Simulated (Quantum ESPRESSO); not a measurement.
# CrSe2: a ladder in the plane-wave cutoff

Wanted: the cheapest choice of the plane-wave cutoff that holds the magnetic results of CrSe2.

Method: PBE; plane waves with GBRV 1.5 PBE potentials, no spin-orbit coupling (settings of the first rung), in Quantum ESPRESSO 7.5.

This is a report of a sequence of runs, with most program output left out.

## (1) Starting point

It takes space group P-3m1 (No. 164, trigonal). The conventional cell has a = 3.528 Å, b = 3.528 Å, c = 5.773 Å, α = 90.00°, β = 90.00°, γ = 120.00°. Nearest to Cr lie 6 Se at 2.49 Å. Se has 3 Cr at 2.49 Å nearest. Farther neighbours and most contacts between anions are not listed.

The cell comes from Materials Project 2023-11-01, a database of computed structures, and need not be the stable phase.

## (2) Rung 1, start ferro +

pw.in reads:

```
&CONTROL
  calculation = 'scf'
  prefix = 'pwscf'
  outdir = './tmp'
  pseudo_dir = './pseudo'
  disk_io = 'nowf'
/
&SYSTEM
  ibrav = 0
  celldm(1) = 8
  nat = 3
  ntyp = 2
  ecutwfc = 18
  ecutrho = 126
  nbnd = 22
  occupations = 'smearing'
  smearing = 'fd'
  degauss = 0.00734986
  nspin = 2
  starting_magnetization(1) = 0.2143
  starting_magnetization(2) = 0
/
&ELECTRONS
  conv_thr = 6d-09
  electron_maxstep = 150
  mixing_beta = 0.3
/
ATOMIC_SPECIES
Cr     51.9961 cr_pbe_v1.5.uspp.F.UPF
Se     78.9710 se_pbe_v1.uspp.F.UPF
CELL_PARAMETERS alat
   0.8333847648077    0.0000000000000    0.0000000000000
  -0.4166923824039    0.7217323774408    0.0000000000000
   0.0000000000000    0.0000000000000    1.3636799600999
ATOMIC_POSITIONS crystal
Cr      0.0000000000    0.0000000000    0.0000000000
Se      0.6666666700    0.3333333300    0.7528510100
Se      0.3333333300    0.6666666700    0.2471489900
K_POINTS automatic
8 8 4 0 0 0
```

Run with:

```bash
> OMP_NUM_THREADS=1 mpirun -n 2 pw.x -nk 2 -in pw.in > pw.out
```

It took 8.5 s on 2 MPI ranks of INTEL XEON PLATINUM 8581C at 2.10GHz (Emerald Rapids), shared host; peak memory 0.16 GiB; 17 s of CPU time.

Spin moment in the atom's sphere by atom:

| atom | spin moment in the atom's sphere (μB) |
| --- | --- |
| Cr1 | 2.39 |
| Se2 | -0.15 |
| Se3 | -0.15 |

Read from the output:

* magnetization: 2.177 μB
* final state: ferromagnetic

## (3) Rung 1, start antiferro q=(0,1/2,1/2) +-

The wavevector q is in fractions of the reciprocal vectors of the crystal's primitive cell, as the cells of these inputs are built from it; moments change sign between cells as cos(2π q·R).

pw.in reads:

```
&CONTROL
  calculation = 'scf'
  prefix = 'pwscf'
  outdir = './tmp'
  pseudo_dir = './pseudo'
  disk_io = 'nowf'
/
&SYSTEM
  ibrav = 0
  celldm(1) = 8
  nat = 6
  ntyp = 3
  ecutwfc = 18
  ecutrho = 126
  nbnd = 36
  occupations = 'smearing'
  smearing = 'fd'
  degauss = 0.00734986
  nspin = 2
  starting_magnetization(1) = 0.2143
  starting_magnetization(2) = -0.2143
  starting_magnetization(3) = 0
/
&ELECTRONS
  conv_thr = 1.2d-08
  electron_maxstep = 150
  mixing_beta = 0.3
/
ATOMIC_SPECIES
Cr1    51.9961 cr_pbe_v1.5.uspp.F.UPF
Cr2    51.9961 cr_pbe_v1.5.uspp.F.UPF
Se     78.9710 se_pbe_v1.uspp.F.UPF
CELL_PARAMETERS alat
   0.8333847648077    0.0000000000000    0.0000000000000
  -0.8333847648077    1.4434647548815    0.0000000000000
  -0.4166923824039    0.7217323774408    1.3636799600999
ATOMIC_POSITIONS crystal
Cr1     0.0000000000    0.0000000000    0.0000000000
Cr2     0.0000000000    0.5000000000    0.0000000000
Se      0.6666666700    0.7902411600    0.7528510100
Se      0.6666666700    0.2902411600    0.7528510100
Se      0.3333333300    0.2097588400    0.2471489900
Se      0.3333333300    0.7097588400    0.2471489900
K_POINTS automatic
8 4 4 0 0 0
```

The job ended after 44 s (2 MPI ranks; peak memory 0.27 GiB; 88 s of CPU time).

Spin moment in the atom's sphere by atom:

| atom | spin moment in the atom's sphere (μB) |
| --- | --- |
| Cr1 | 2.26 |
| Cr2 | -2.26 |
| Se3 | 0.02 |
| Se4 | -0.02 |
| Se5 | 0.02 |
| Se6 | -0.02 |

This step gave:

| Item | Value |
| --- | --- |
| magnetization | 0 μB |
| final state | antiferromagnetic |

## (4) Rung 2, start ferro +

pw.in reads:

```
&CONTROL
  calculation = 'scf'
  prefix = 'pwscf'
  outdir = './tmp'
  pseudo_dir = './pseudo'
  disk_io = 'nowf'
/
&SYSTEM
  ibrav = 0
  celldm(1) = 8
  nat = 3
  ntyp = 2
  ecutwfc = 24
  ecutrho = 168
  nbnd = 22
  occupations = 'smearing'
  smearing = 'fd'
  degauss = 0.00734986
  nspin = 2
  starting_magnetization(1) = 0.2143
  starting_magnetization(2) = 0
/
&ELECTRONS
  conv_thr = 6d-09
  electron_maxstep = 150
  mixing_beta = 0.3
/
ATOMIC_SPECIES
Cr     51.9961 cr_pbe_v1.5.uspp.F.UPF
Se     78.9710 se_pbe_v1.uspp.F.UPF
CELL_PARAMETERS alat
   0.8333847648077    0.0000000000000    0.0000000000000
  -0.4166923824039    0.7217323774408    0.0000000000000
   0.0000000000000    0.0000000000000    1.3636799600999
ATOMIC_POSITIONS crystal
Cr      0.0000000000    0.0000000000    0.0000000000
Se      0.6666666700    0.3333333300    0.7528510100
Se      0.3333333300    0.6666666700    0.2471489900
K_POINTS automatic
8 8 4 0 0 0
```

The job ended after 11 s (2 MPI ranks; peak memory 0.19 GiB; 22 s of CPU time).

This step gave:

```
magnetization  : 2.207 μB
final state    : ferromagnetic
largest moment : 2.441 μB
```

## (5) Rung 2, start antiferro q=(0,1/2,1/2) +-

pw.in reads:

```
&CONTROL
  calculation = 'scf'
  prefix = 'pwscf'
  outdir = './tmp'
  pseudo_dir = './pseudo'
  disk_io = 'nowf'
/
&SYSTEM
  ibrav = 0
  celldm(1) = 8
  nat = 6
  ntyp = 3
  ecutwfc = 24
  ecutrho = 168
  nbnd = 36
  occupations = 'smearing'
  smearing = 'fd'
  degauss = 0.00734986
  nspin = 2
  starting_magnetization(1) = 0.2143
  starting_magnetization(2) = -0.2143
  starting_magnetization(3) = 0
/
&ELECTRONS
  conv_thr = 1.2d-08
  electron_maxstep = 150
  mixing_beta = 0.3
/
ATOMIC_SPECIES
Cr1    51.9961 cr_pbe_v1.5.uspp.F.UPF
Cr2    51.9961 cr_pbe_v1.5.uspp.F.UPF
Se     78.9710 se_pbe_v1.uspp.F.UPF
CELL_PARAMETERS alat
   0.8333847648077    0.0000000000000    0.0000000000000
  -0.8333847648077    1.4434647548815    0.0000000000000
  -0.4166923824039    0.7217323774408    1.3636799600999
ATOMIC_POSITIONS crystal
Cr1     0.0000000000    0.0000000000    0.0000000000
Cr2     0.0000000000    0.5000000000    0.0000000000
Se      0.6666666700    0.7902411600    0.7528510100
Se      0.6666666700    0.2902411600    0.7528510100
Se      0.3333333300    0.2097588400    0.2471489900
Se      0.3333333300    0.7097588400    0.2471489900
K_POINTS automatic
8 4 4 0 0 0
```

It took 72 s on 2 MPI ranks; peak memory 0.35 GiB; 2.4 min of CPU time.

This step gave:

```yaml
magnetization: 0 μB
final_state: antiferromagnetic
largest_moment: 2.331 μB
```

## (6) Rung 3, start ferro +

pw.in reads:

```
&CONTROL
  calculation = 'scf'
  prefix = 'pwscf'
  outdir = './tmp'
  pseudo_dir = './pseudo'
  disk_io = 'nowf'
/
&SYSTEM
  ibrav = 0
  celldm(1) = 8
  nat = 3
  ntyp = 2
  ecutwfc = 32
  ecutrho = 224
  nbnd = 22
  occupations = 'smearing'
  smearing = 'fd'
  degauss = 0.00734986
  nspin = 2
  starting_magnetization(1) = 0.2143
  starting_magnetization(2) = 0
/
&ELECTRONS
  conv_thr = 6d-09
  electron_maxstep = 150
  mixing_beta = 0.3
/
ATOMIC_SPECIES
Cr     51.9961 cr_pbe_v1.5.uspp.F.UPF
Se     78.9710 se_pbe_v1.uspp.F.UPF
CELL_PARAMETERS alat
   0.8333847648077    0.0000000000000    0.0000000000000
  -0.4166923824039    0.7217323774408    0.0000000000000
   0.0000000000000    0.0000000000000    1.3636799600999
ATOMIC_POSITIONS crystal
Cr      0.0000000000    0.0000000000    0.0000000000
Se      0.6666666700    0.3333333300    0.7528510100
Se      0.3333333300    0.6666666700    0.2471489900
K_POINTS automatic
8 8 4 0 0 0
```

Elapsed: 14 s, on 2 MPI ranks; peak memory 0.24 GiB; 28 s of CPU time.

Read from the output:

```
magnetization  : 2.196 μB
final state    : ferromagnetic
largest moment : 2.423 μB
```

## (7) Rung 3, start antiferro q=(0,1/2,1/2) +-

pw.in reads:

```
&CONTROL
  calculation = 'scf'
  prefix = 'pwscf'
  outdir = './tmp'
  pseudo_dir = './pseudo'
  disk_io = 'nowf'
/
&SYSTEM
  ibrav = 0
  celldm(1) = 8
  nat = 6
  ntyp = 3
  ecutwfc = 32
  ecutrho = 224
  nbnd = 36
  occupations = 'smearing'
  smearing = 'fd'
  degauss = 0.00734986
  nspin = 2
  starting_magnetization(1) = 0.2143
  starting_magnetization(2) = -0.2143
  starting_magnetization(3) = 0
/
&ELECTRONS
  conv_thr = 1.2d-08
  electron_maxstep = 150
  mixing_beta = 0.3
/
ATOMIC_SPECIES
Cr1    51.9961 cr_pbe_v1.5.uspp.F.UPF
Cr2    51.9961 cr_pbe_v1.5.uspp.F.UPF
Se     78.9710 se_pbe_v1.uspp.F.UPF
CELL_PARAMETERS alat
   0.8333847648077    0.0000000000000    0.0000000000000
  -0.8333847648077    1.4434647548815    0.0000000000000
  -0.4166923824039    0.7217323774408    1.3636799600999
ATOMIC_POSITIONS crystal
Cr1     0.0000000000    0.0000000000    0.0000000000
Cr2     0.0000000000    0.5000000000    0.0000000000
Se      0.6666666700    0.7902411600    0.7528510100
Se      0.6666666700    0.2902411600    0.7528510100
Se      0.3333333300    0.2097588400    0.2471489900
Se      0.3333333300    0.7097588400    0.2471489900
K_POINTS automatic
8 4 4 0 0 0
```

The job ended after 92 s (2 MPI ranks; peak memory 0.48 GiB; 3.1 min of CPU time).

This step gave:

```yaml
magnetization: 0 μB
final_state: antiferromagnetic
largest_moment: 2.311 μB
```

## (8) Rung 4, start ferro +

pw.in reads:

```
&CONTROL
  calculation = 'scf'
  prefix = 'pwscf'
  outdir = './tmp'
  pseudo_dir = './pseudo'
  disk_io = 'nowf'
/
&SYSTEM
  ibrav = 0
  celldm(1) = 8
  nat = 3
  ntyp = 2
  ecutwfc = 40
  ecutrho = 280
  nbnd = 22
  occupations = 'smearing'
  smearing = 'fd'
  degauss = 0.00734986
  nspin = 2
  starting_magnetization(1) = 0.2143
  starting_magnetization(2) = 0
/
&ELECTRONS
  conv_thr = 6d-09
  electron_maxstep = 150
  mixing_beta = 0.3
/
ATOMIC_SPECIES
Cr     51.9961 cr_pbe_v1.5.uspp.F.UPF
Se     78.9710 se_pbe_v1.uspp.F.UPF
CELL_PARAMETERS alat
   0.8333847648077    0.0000000000000    0.0000000000000
  -0.4166923824039    0.7217323774408    0.0000000000000
   0.0000000000000    0.0000000000000    1.3636799600999
ATOMIC_POSITIONS crystal
Cr      0.0000000000    0.0000000000    0.0000000000
Se      0.6666666700    0.3333333300    0.7528510100
Se      0.3333333300    0.6666666700    0.2471489900
K_POINTS automatic
8 8 4 0 0 0
```

It took 24 s on 2 MPI ranks; peak memory 0.25 GiB.

This step gave:

| Quantity | Value |
| --- | --- |
| magnetization | 2.196 μB |
| final state | ferromagnetic |
| largest moment | 2.423 μB |

## (9) Rung 4, start antiferro q=(0,1/2,1/2) +-

pw.in reads:

```
&CONTROL
  calculation = 'scf'
  prefix = 'pwscf'
  outdir = './tmp'
  pseudo_dir = './pseudo'
  disk_io = 'nowf'
/
&SYSTEM
  ibrav = 0
  celldm(1) = 8
  nat = 6
  ntyp = 3
  ecutwfc = 40
  ecutrho = 280
  nbnd = 36
  occupations = 'smearing'
  smearing = 'fd'
  degauss = 0.00734986
  nspin = 2
  starting_magnetization(1) = 0.2143
  starting_magnetization(2) = -0.2143
  starting_magnetization(3) = 0
/
&ELECTRONS
  conv_thr = 1.2d-08
  electron_maxstep = 150
  mixing_beta = 0.3
/
ATOMIC_SPECIES
Cr1    51.9961 cr_pbe_v1.5.uspp.F.UPF
Cr2    51.9961 cr_pbe_v1.5.uspp.F.UPF
Se     78.9710 se_pbe_v1.uspp.F.UPF
CELL_PARAMETERS alat
   0.8333847648077    0.0000000000000    0.0000000000000
  -0.8333847648077    1.4434647548815    0.0000000000000
  -0.4166923824039    0.7217323774408    1.3636799600999
ATOMIC_POSITIONS crystal
Cr1     0.0000000000    0.0000000000    0.0000000000
Cr2     0.0000000000    0.5000000000    0.0000000000
Se      0.6666666700    0.7902411600    0.7528510100
Se      0.6666666700    0.2902411600    0.7528510100
Se      0.3333333300    0.2097588400    0.2471489900
Se      0.3333333300    0.7097588400    0.2471489900
K_POINTS automatic
8 4 4 0 0 0
```

Wall time 2.5 min (2 MPI ranks); peak memory 0.63 GiB; 5.1 min of CPU time.

This step gave:

- magnetization: 0 μB
- final state: antiferromagnetic
- largest moment: 2.310 μB

## (10) Rung 5, start ferro +

pw.in reads:

```
&CONTROL
  calculation = 'scf'
  prefix = 'pwscf'
  outdir = './tmp'
  pseudo_dir = './pseudo'
  disk_io = 'nowf'
/
&SYSTEM
  ibrav = 0
  celldm(1) = 8
  nat = 3
  ntyp = 2
  ecutwfc = 56
  ecutrho = 392
  nbnd = 22
  occupations = 'smearing'
  smearing = 'fd'
  degauss = 0.00734986
  nspin = 2
  starting_magnetization(1) = 0.2143
  starting_magnetization(2) = 0
/
&ELECTRONS
  conv_thr = 6d-09
  electron_maxstep = 150
  mixing_beta = 0.3
/
ATOMIC_SPECIES
Cr     51.9961 cr_pbe_v1.5.uspp.F.UPF
Se     78.9710 se_pbe_v1.uspp.F.UPF
CELL_PARAMETERS alat
   0.8333847648077    0.0000000000000    0.0000000000000
  -0.4166923824039    0.7217323774408    0.0000000000000
   0.0000000000000    0.0000000000000    1.3636799600999
ATOMIC_POSITIONS crystal
Cr      0.0000000000    0.0000000000    0.0000000000
Se      0.6666666700    0.3333333300    0.7528510100
Se      0.3333333300    0.6666666700    0.2471489900
K_POINTS automatic
8 8 4 0 0 0
```

Elapsed: 37 s, on 2 MPI ranks; peak memory 0.41 GiB.

This step gave:

* magnetization: 2.196 μB
* final state: ferromagnetic
* largest moment: 2.423 μB

## (11) Rung 5, start antiferro q=(0,1/2,1/2) +-

pw.in reads:

```
&CONTROL
  calculation = 'scf'
  prefix = 'pwscf'
  outdir = './tmp'
  pseudo_dir = './pseudo'
  disk_io = 'nowf'
/
&SYSTEM
  ibrav = 0
  celldm(1) = 8
  nat = 6
  ntyp = 3
  ecutwfc = 56
  ecutrho = 392
  nbnd = 36
  occupations = 'smearing'
  smearing = 'fd'
  degauss = 0.00734986
  nspin = 2
  starting_magnetization(1) = 0.2143
  starting_magnetization(2) = -0.2143
  starting_magnetization(3) = 0
/
&ELECTRONS
  conv_thr = 1.2d-08
  electron_maxstep = 150
  mixing_beta = 0.3
/
ATOMIC_SPECIES
Cr1    51.9961 cr_pbe_v1.5.uspp.F.UPF
Cr2    51.9961 cr_pbe_v1.5.uspp.F.UPF
Se     78.9710 se_pbe_v1.uspp.F.UPF
CELL_PARAMETERS alat
   0.8333847648077    0.0000000000000    0.0000000000000
  -0.8333847648077    1.4434647548815    0.0000000000000
  -0.4166923824039    0.7217323774408    1.3636799600999
ATOMIC_POSITIONS crystal
Cr1     0.0000000000    0.0000000000    0.0000000000
Cr2     0.0000000000    0.5000000000    0.0000000000
Se      0.6666666700    0.7902411600    0.7528510100
Se      0.6666666700    0.2902411600    0.7528510100
Se      0.3333333300    0.2097588400    0.2471489900
Se      0.3333333300    0.7097588400    0.2471489900
K_POINTS automatic
8 4 4 0 0 0
```

The job ended after 4.3 min (2 MPI ranks; peak memory 0.97 GiB).

Numbers from this step:

```
magnetization  : 0 μB
final state    : antiferromagnetic
largest moment : 2.310 μB
```

## (12) Side by side

Ladder, by row:

| rung | cutoff (eV) | state from the first start | state from the second start | second less first (meV a seeded atom) | moment, first (μB) | moment, second (μB) | CPU time (s) |
| --- | --- | --- | --- | --- | --- | --- | --- |
| 1 | 245 | ferromagnetic | antiferromagnetic | -46.14 | 2.39 | 2.259 | 104.5 |
| 2 | 327 | ferromagnetic | antiferromagnetic | 75.65 | 2.441 | 2.331 | 166.6 |
| 3 | 435 | ferromagnetic | antiferromagnetic | 70.56 | 2.423 | 2.311 | 211.7 |
| 4 | 544 | ferromagnetic | antiferromagnetic | 70.34 | 2.423 | 2.31 | 352.1 |
| 5 | 762 | ferromagnetic | antiferromagnetic | 70.26 | 2.423 | 2.31 | 591.6 |

## (13) Outcome

| Item | Value |
| --- | --- |
| range of the largest moment, first start | 2.39 to 2.44 μB; second start 2.26 to 2.33 μB |
| range of CPU time | 1.7 min to 9.9 min |
| range of the energy difference | -46.1 to 75.6 meV a seeded atom |
| first rung that agrees with the last (margins below) | 3 |

In words: From rung 3 on the states are those of the last rung, the moments stay within 0.05 μB of it and the difference within 3.5 meV; rung 3 took 36 % of its CPU time. The sign of the difference changes along the ladder, so the order that comes out lowest hangs on the rung. Energies are free energies at an electronic temperature of 1160 K, which lowers moments and differences where the moments are itinerant.

[Logs and program files are shortened in this print: banners, set-up blocks, solver, clock and traceback lines can be left out without a mark of their own.]

[Logs are printed without paths, hosts, clocks, repeated set-up lines and the standing remarks that a program may print on its own settings, such as how far it seeks lower states.]

[Hosts, paths, dates, database ids (printed as entryN), source tags and the programs' standing remarks are cut or masked in the printed files.]

[Where a cell is said to come from a database of computed structures, the database is the Materials Project.]
